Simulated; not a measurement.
**YbP: parallel and opposed starts**

Aim: find out whether YbP keeps magnetic moments.

Program: an electronic-structure code. Level of theory: PBEsol with U = 4.8 eV on Yb f, ortho-atomic projectors; plane waves, U on orthogonalised atomic orbitals unless named otherwise, collinear spin, no spin–orbit coupling. Results are calculated unless marked as measured.

## Step 1: Starting point

Symmetry: Fm-3m, No. 225, cubic system. The conventional cell has a = 5.551 Å, b = 5.551 Å, c = 5.551 Å, α = 90.00°, β = 90.00°, γ = 90.00°. Yb has 6 P at 2.78 Å nearest. Nearest to P lie 6 Yb at 2.78 Å. Farther neighbours are not listed.

As a file:

```cif
data_structure
_symmetry_space_group_name_H-M 'P 1'
_symmetry_Int_Tables_number 1
_cell_length_a 3.9255
_cell_length_b 3.9255
_cell_length_c 3.9255
_cell_angle_alpha 60.000
_cell_angle_beta 60.000
_cell_angle_gamma 60.000
_cell_volume 42.77
loop_
_atom_site_label
_atom_site_type_symbol
_atom_site_fract_x
_atom_site_fract_y
_atom_site_fract_z
_atom_site_occupancy
Yb1 Yb 0.50000 0.50000 0.50000 1
P2 P 0.00000 0.00000 0.00000 1
```

Open 4f shells have many stationary orbital fillings and no spin–orbit coupling acts here, so energy differences of a few meV can stem from the filling and not from the order.

## Step 2: A first run with parallel moments

One run in the crystal's own cell, under PBEsol with U = 4.8 eV on Yb f, ortho-atomic projectors, shows which elements keep a moment. Transition or f elements with 0.3 μB or more enter the spin model; moments induced on other atoms do not.

input.yaml

```yaml
crystal:
  lattice:
    - [0.0, 2.77575, 2.77575]
    - [2.77575, 0.0, 2.77575]
    - [2.77575, 2.77575, 0.0]
  atoms:
    - { symbol: Yb, position: [0.5, 0.5, 0.5], spin: 1.0 }
    - { symbol: P, position: [0.0, 0.0, 0.0] }
magnetization:
  spin_polarized: true
kpoints:
  mp_grid: { grid: [12, 12, 12] }
hamiltonian:
  xc: pbesol
  hubbard:
    sites: [{ species: Yb, l: f, u_eff: 4.8 }]
    projectors: ortho-atomic
scf:
  occupations: { method: fermi_dirac, width: 0.1 }
output:
  eigenvalues: true
```

Run with:

```sh
$ dft run input.yaml --threads 4 --pin off --max-ram 8192MiB --backend cpu --events-out ev --progress --plain --runs-dir out
```

Numbers of over 12 decimals in the logs are rounded to 6 here.

What it wrote:

```text
Engine: dft, aarch64-unknown-linux-gnu
Pseudopotentials: kind: paw
Pseudopotential: Yb, paw, valence charge 24, recommended cutoff 420 eV (normal), Yb.paw
Pseudopotential: P, paw, valence charge 5, recommended cutoff 420 eV (normal), P.paw
Functional definition: PBEsol
  exchange = pbesol_x
  correlation = pbesol_c
Crystal: 2 atoms, lattice volume = 42.773 Å³
Basis set: ecut = 420 eV, 869 PW (Γ)
Bands: 21, of which v1, the nominal top of the filled ones, is band 15 counted from 1 (14 counted from 0)
Symmetry: 48 space group operations
Space group: Fm-3m (ITA 225), of the structure as read, at distance tolerance 3.5e-5 Å
Magnetic group: BNS 225.116 (UNI 1618), of the structure as read, at distance tolerance 3.5e-5 Å
k-points: 72 of 1728
Non-local potential: Yb, projectors of the file, l = 0: 3, l = 1: 2, l = 2: 2, l = 3: 3
Non-local potential: P, projectors of the file, l = 0: 2, l = 1: 2, l = 2: 2
PAW form: soft (Blöchl's): semilocal exchange-correlation on the pseudo side does not see the compensation charge
PAW frozen core: Yb, regenerated for the run's functional, and the local potential with it (the file was generated under x = pbe(κ = 0.804, μ = 0.219515), c = pbe(β = 0.066725))
PAW frozen core: P, regenerated for the run's functional, and the local potential with it (the file was generated under x = pbe(κ = 0.804, μ = 0.219515), c = pbe(β = 0.066725))
PAW one-centre angular grid: Yb, 590 points (default); XC on 64 Gauss nodes
PAW one-centre angular grid: P, 110 points (default); XC on 64 Gauss nodes
Initial density: superposition of atomic densities (chi_scale 0.1, normalization cell)
Initial wavefunctions: pseudopotential atomic-orbital guess
Functional: x = pbesol(κ = 0.804, μ = 0.123457), c = pbesol(β = 0.046)
SCF iter   1: F=—  HF=-14418.207629 eV  |F-HF|=—  |Δ(HF+E_count)|=         —  Δρ=5.21e-2 (↑5.21e-2 ↓3.62e-2)  dr2=3.86e0  dr2_m=3.05e-2  M=0.873 μB ∫|m|=0.873 μB  β_m=0.30  ethr=3.10e-3  ⟨swp⟩=5.5  Hψ=15110  notcnv=0  defer=8
preconditioner: auto → Kerker (q_TF=auto, 2.557 Å⁻¹)  [metal: Δε(μ)=0.007 eV  Ē_g=12.176 eV  σ=0.100 eV  W_gap=0.02  n_scr=14 (ndim 8)  ℏωp=29.5 eV  f_vac=0.000  D(μ)=5.82/eV (n_scr^D=88)]
spin=Collinear: Kerker preconditioning applied to the charge; magnetization (m = ρ↑ − ρ↓) channel mixes plain (no charge-response kernel on spin).
SCF iter   2: F=—  HF=-14418.093510 eV  |F-HF|=—  |Δ(HF+E_count)|=   1.14e-1  Δρ=2.97e-2 (↑2.97e-2 ↓1.79e-2)  dr2=1.38e0  dr2_m=2.31e-2  M=0.847 μB ∫|m|=0.847 μB  β_m=0.38  ethr=3.10e-3  ⟨swp⟩=2.2  Hψ=6489  notcnv=0
SCF iter   3: F=—  HF=-14418.019674 eV  |F-HF|=—  |Δ(HF+E_count)|=   7.38e-2  Δρ=2.31e-2 (↑1.84e-2 ↓2.31e-2)  dr2=9.95e-1  dr2_m=2.85e-3  M=0.931 μB ∫|m|=0.932 μB  β_m=0.45  ethr=3.10e-3  ⟨swp⟩=1.4  Hψ=4267  notcnv=0
[...]
SCF iter   8: F=—  HF=-14418.216119 eV  |F-HF|=—  |Δ(HF+E_count)|=   1.44e-7  Δρ=2.31e-5 (↑2.31e-5 ↓2.17e-5)  dr2=8.15e-7  dr2_m=2.52e-10  M=-0.000 μB ∫|m|=0.000 μB  β_m=0.94  ethr=8.83e-9  ⟨swp⟩=2.2  Hψ=4606  notcnv=0  defer=45
iter 9 did not close the SCF: its close was put off for a magnetic moment that had not settled (scf_convergence_deferred on its scf_iter line)
SCF iter   9: F=-14418.216119 eV  HF=-14418.216119 eV  |F-HF|=1.60e-8  |Δ(HF+E_count)|=   4.27e-8  Δρ=3.61e-6 (↑3.61e-6 ↓2.92e-6)  dr2=2.17e-8  dr2_m=6.53e-11  M=-0.000 μB ∫|m|=0.000 μB  β_m=0.96  ethr=3.45e-10  ⟨swp⟩=7.2  Hψ=13167  notcnv=0
SCF iter  10: F=-14418.216119 eV  HF=-14418.216119 eV  |F-HF|=3.33e-10  |Δ(HF+E_count)|=  9.04e-10  Δρ=6.01e-7 (↑6.01e-7 ↓3.25e-7)  dr2=4.49e-10  dr2_m=1.27e-11  M=-0.000 μB ∫|m|=0.000 μB  ethr=7.49e-11  ⟨swp⟩=1.5  Hψ=7469  notcnv=0
SCF 1 converged in 10 iterations: F = -14418.216119 eV  dr2 = 4.49e-10
[...]
SCF converged after 29 iterations (19 of them in the search for the orbital order of the open f shells)
Stability not told: one more pass did not bear out a value that the check read (along that value's direction the trial steps together read 9.0e-1, that pass 1.1e0); the value that it reports is 4.4e-1: no lower mode is shown, and none is ruled out
Magnetization: -0.0000 μB (14.5000 up, 14.5000 down)
Absolute magnetization: 0.0000 μB (∫|ρ↑−ρ↓|, with the PAW one-centre terms)
Spin contamination: 0.0000 ħ² per cell (⟨S²⟩ above its minimum at these occupations)
Per-site moments (μB) at R_I (Å): [(-2.4105316412201e-6, 1.144997), (-9.430573671985687e-7, 1.144997)]
Free energy (F): -14418.216119 eV
Harris-Foulkes:  -14418.216119 eV  (|F-HF|=3.33e-10)
Internal energy: -14418.150150 eV  (E = F + TS)
E sigma→0 (E₀):  -14418.183134 eV
Entropy (-TS):   -0.065970 eV (-32.985 meV/atom)
Fermi energy:    10.991258 eV
--- Per-component energies (eV) ---
  E_band       = 48.259150
  E_kinetic    = 432.433221
  E_local      = -6235.357838  (includes V_loc(G=0)·N_el)
  E_nonlocal   = 580.758676
  E_hartree    = 2728.183747
  E_xc         = -226.463775
  E_vxc        = -267.941273  (∫ρ·V_xc dr)
  E_hubbard    = 0.647310  (on-site DFT+U / exact-exchange correction)
  E_vhub       = -31.639826  (the Hubbard potential's part of the band-sum identity)
  E_paw        = -7786.685430  (= ΣΔE_a)
  E_vpaw       = 113.640628  (= ΣTr[D̂ρ^β])
  E_aug_tail   = 0.000005  (compensation charges beyond the density's cutoff)
  E_ewald      = -3912.841356
  E_core_change = 1.175290  (= ΣΔE_core)
  E_smearing   = -0.065970  (= −TS)
  E_closure    = -0.000000  (closes the sum)
  Σ components = -14418.216119   (vs F -14418.216119, Δ=0.00e0)
--- Band table (eV; the first three rows and the last of 144) ---
  k-point 0 ↑: bands = [... 11 lower, 10.0758, 12.6424, 12.6424, 12.6424, 14.1960, 14.1960, 14.1960, 15.2053, ... 2 higher]
  k-point 1 ↑: bands = [... 11 lower, 10.0761, 12.0382, 12.2927, 12.2927, 14.3880, 14.3880, 14.4140, 15.6426, ... 2 higher]
  k-point 2 ↑: bands = [... 11 lower, 10.0767, 11.0808, 11.6616, 11.6616, 14.6207, 14.8211, 14.8211, 16.6626, ... 2 higher]
  k-point 71 ↓: bands = [... 11 lower, 10.1045, 10.1045, 10.1265, 10.3573, 15.6959, 15.6959, 16.3375, 18.8204, ... 2 higher]
Occupation matrices written to <dir>
```

Run time: 41 s. Hardware: 4 threads of Arm Neoverse V1, shared host; peak memory 0.49 GiB; 2.4 min of CPU time.

No atom keeps a moment above 0.05 μB.

The run ends non-magnetic; no element reaches 0.3 μB.

## Step 3: Parallel start

The parallel start is run again with a narrower occupation width, which is kinder to small moments.

Edit input.yaml of step 2 so:

```diff
@@ -18,3 +18,3 @@
 scf:
-  occupations: { method: fermi_dirac, width: 0.1 }
+  occupations: { method: fermi_dirac, width: 0.08 }
 output:
```

What it wrote:

```text
[...]
Crystal: 2 atoms, lattice volume = 42.773 Å³
Basis set: ecut = 420 eV, 869 PW (Γ)
Bands: 21, of which v1, the nominal top of the filled ones, is band 15 counted from 1 (14 counted from 0)
[... 1 set-up line left out ...]
[...]
k-points: 72 of 1728
[...]
SCF iter   1: F=—  HF=-14418.192504 eV  |F-HF|=—  |Δ(HF+E_count)|=         —  Δρ=5.21e-2 (↑5.21e-2 ↓3.66e-2)  dr2=3.90e0  dr2_m=2.89e-2  M=0.879 μB ∫|m|=0.879 μB  β_m=0.30  ethr=3.10e-3  ⟨swp⟩=5.6  Hψ=15190  notcnv=0  defer=2
[...]
SCF iter  11: F=-14418.204319 eV  HF=-14418.204319 eV  |F-HF|=4.04e-10  |Δ(HF+E_count)|=   1.97e-9  Δρ=7.43e-7 (↑3.17e-7 ↓7.43e-7)  dr2=4.65e-10  dr2_m=2.08e-11  M=-0.000 μB ∫|m|=0.000 μB  ethr=6.67e-11  ⟨swp⟩=1.5  Hψ=6937  notcnv=0
SCF 1 converged in 11 iterations: F = -14418.204319 eV  dr2 = 4.65e-10
[...]
SCF converged after 28 iterations (17 of them in the search for the orbital order of the open f shells)
[...]
Magnetization: -0.0000 μB (14.5000 up, 14.5000 down)
Absolute magnetization: 0.0000 μB (∫|ρ↑−ρ↓|, with the PAW one-centre terms)
[...]
Per-site moments (μB) at R_I (Å): [(-3.2634564360144984e-6, 1.144997), (-9.441122149244237e-7, 1.144997)]
Free energy (F): -14418.204319 eV
[...]
Internal energy: -14418.162591 eV  (E = F + TS)
E sigma→0 (E₀):  -14418.183455 eV
Entropy (-TS):   -0.041728 eV (-20.864 meV/atom)
Fermi energy:    10.985381 eV
[...]
--- Band table (eV; the first three rows and the last of 144) ---
  k-point 0 ↑: bands = [... 11 lower, 10.0828, 12.6425, 12.6425, 12.6425, 14.1970, 14.1970, 14.1970, 15.2065, ... 2 higher]
  k-point 1 ↑: bands = [... 11 lower, 10.0830, 12.0391, 12.2932, 12.2932, 14.3890, 14.3890, 14.4148, 15.6436, ... 2 higher]
  k-point 2 ↑: bands = [... 11 lower, 10.0837, 11.0838, 11.6626, 11.6626, 14.6214, 14.8222, 14.8222, 16.6634, ... 2 higher]
  k-point 71 ↓: bands = [... 11 lower, 10.1121, 10.1121, 10.1347, 10.3626, 15.6965, 15.6965, 16.3384, 18.8220, ... 2 higher]
Occupation matrices written to <dir>
```

It took 40 s on 4 threads; peak memory 0.49 GiB; 2.3 min of CPU time.

No atom keeps a moment above 0.05 μB.

The run ends non-magnetic.

## Step 4: Compensated q=(0,0,1/2) +− start

Some crystals lose a parallel moment but keep an opposed one, so this pattern is tried.

input.yaml, the sections that differ from step 3:

```yaml
crystal:
  lattice:
    - [0.0, 2.77575, 2.77575]
    - [2.77575, 0.0, 2.77575]
    - [5.5515, 5.5515, 0.0]
  atoms:
    - { symbol: Yb, position: [0.5, 0.5, 0.25], spin: 1.0 }
    - { symbol: Yb, position: [0.5, 0.5, 0.75], spin: -1.0 }
    - { symbol: P, position: [0.0, 0.0, 0.0] }
    - { symbol: P, position: [0.0, 0.0, 0.5] }
kpoints:
  mp_grid: { grid: [12, 12, 6] }
output:
  eigenvalues: true
  write_density: true
  write_potential: true
  elf: true
  volumetric_format: npy
# magnetization, hamiltonian, scf: as in step 3
```

What it wrote:

```text
[...]
Crystal: 4 atoms, lattice volume = 85.546 Å³
Basis set: ecut = 420 eV, 1701 PW (Γ)
Bands: 38, of which v1, the nominal top of the filled ones, is band 29 counted from 1 (28 counted from 0)
Symmetry: 12 space group operations
[...]
k-points: 98 of 864
[...]
k-point 1 ↑: bands = [... 25 lower, 10.2653, 10.2653, 12.0391, 12.2932, 12.2932, 14.3890, 14.3890, 14.4148, ... 5 higher]
  k-point 2 ↑: bands = [... 25 lower, 10.6000, 10.6000, 11.0838, 11.6626, 11.6626, 14.6214, 14.8222, 14.8222, ... 5 higher]
  k-point 97 ↓: bands = [... 25 lower, 10.1196, 10.1337, 10.1338, 10.5229, 10.5229, 15.0641, 15.0641, 16.5733, ... 5 higher]
Occupation matrices written to <dir>
[key lines of the parts left out:]
SCF converged after 66 iterations (52 of them in the search for the orbital order of the open f shells)
Magnetization: 0.0000 μB (29.0000 up, 29.0000 down)
Free energy (F): -28836.408638 eV
Fermi energy:    10.985380 eV
```

Run time: 4.4 min. Hardware: 4 threads; peak memory 0.96 GiB.

No atom keeps a moment above 0.05 μB.

The run ends non-magnetic.

## Step 5: Compensated q=(0,1/2,1/2) +− start

Some crystals lose a parallel moment but keep an opposed one, so this pattern is tried.

This run holds the same structure in another cell (b 3.926 → 7.851 Å, c 7.851 → 6.799 Å, α 60.0 → 30.0°, β 60.0 → 54.7°).

input.yaml, the sections that differ from step 4:

```yaml
crystal:
  lattice:
    - [0.0, 2.77575, 2.77575]
    - [5.5515, 0.0, 5.5515]
    - [5.5515, 2.77575, 2.77575]
  atoms:
    - { symbol: Yb, position: [0.5, 0.0, 0.5], spin: 1.0 }
    - { symbol: Yb, position: [0.5, 0.5, 0.5], spin: -1.0 }
    - { symbol: P, position: [0.0, 0.0, 0.0] }
    - { symbol: P, position: [0.0, 0.5, 0.0] }
kpoints:
  mp_grid: { grid: [12, 12, 12] }
output:
  eigenvalues: true
# magnetization, hamiltonian, scf: as in step 4
```

What it wrote:

```text
[... 7 set-up lines left out ...]
Crystal: 4 atoms, lattice volume = 85.546 Å³
Basis set: ecut = 420 eV, 1715 PW (Γ)
[...]
k-point 1 ↑: bands = [... 25 lower, 10.9515, 11.4005, 12.0392, 12.2933, 12.2933, 12.3988, 14.3891, 14.3891, ... 5 higher]
  k-point 2 ↑: bands = [... 25 lower, 10.4499, 11.0843, 11.1321, 11.6628, 11.6629, 13.1747, 14.6215, 14.8223, ... 5 higher]
  k-point 195 ↓: bands = [... 25 lower, 10.1133, 10.1366, 10.1366, 10.3637, 10.3637, 15.6966, 15.6966, 15.6966, ... 5 higher]
End of that report.
Error: SIGTERM received: cancelled by the caller after 7 completed passes of a stability check
[key lines of the parts left out:]
Magnetization: -0.0000 μB (29.0000 up, 29.0000 down)
Free energy (F): -28836.410333 eV
Fermi energy:    10.984654 eV
```

Wall time 8.2 min (4 threads); peak memory 2.5 GiB.

The run was stopped unfinished when the time set aside for it ran out, so what it printed is not taken as a result.

## Step 6: Outcome

| Item | Value |
| --- | --- |
| start “parallel +” | non-magnetic |
| start “compensated q=(0,0,1/2) +−” | non-magnetic |

In words: YbP keeps no moment at this level from any start that finished. Open 4f shells have many stationary orbital fillings and no spin–orbit coupling acts here, so energy differences of a few meV can stem from the filling and not from the order.

[Logs and program files are shortened in this print: banners, set-up blocks, solver, clock and traceback lines can be left out without a mark of their own.]

[Logs are printed without paths, hosts, clocks, repeated set-up lines and the standing remarks that a program may print on its own settings, such as how far it seeks lower states.]

[Hosts, paths, dates, database ids (printed as entryN), source tags and the programs' standing remarks are cut or masked in the printed files.]

[Where a cell is said to come from a database of computed structures, the database is the Materials Project.]
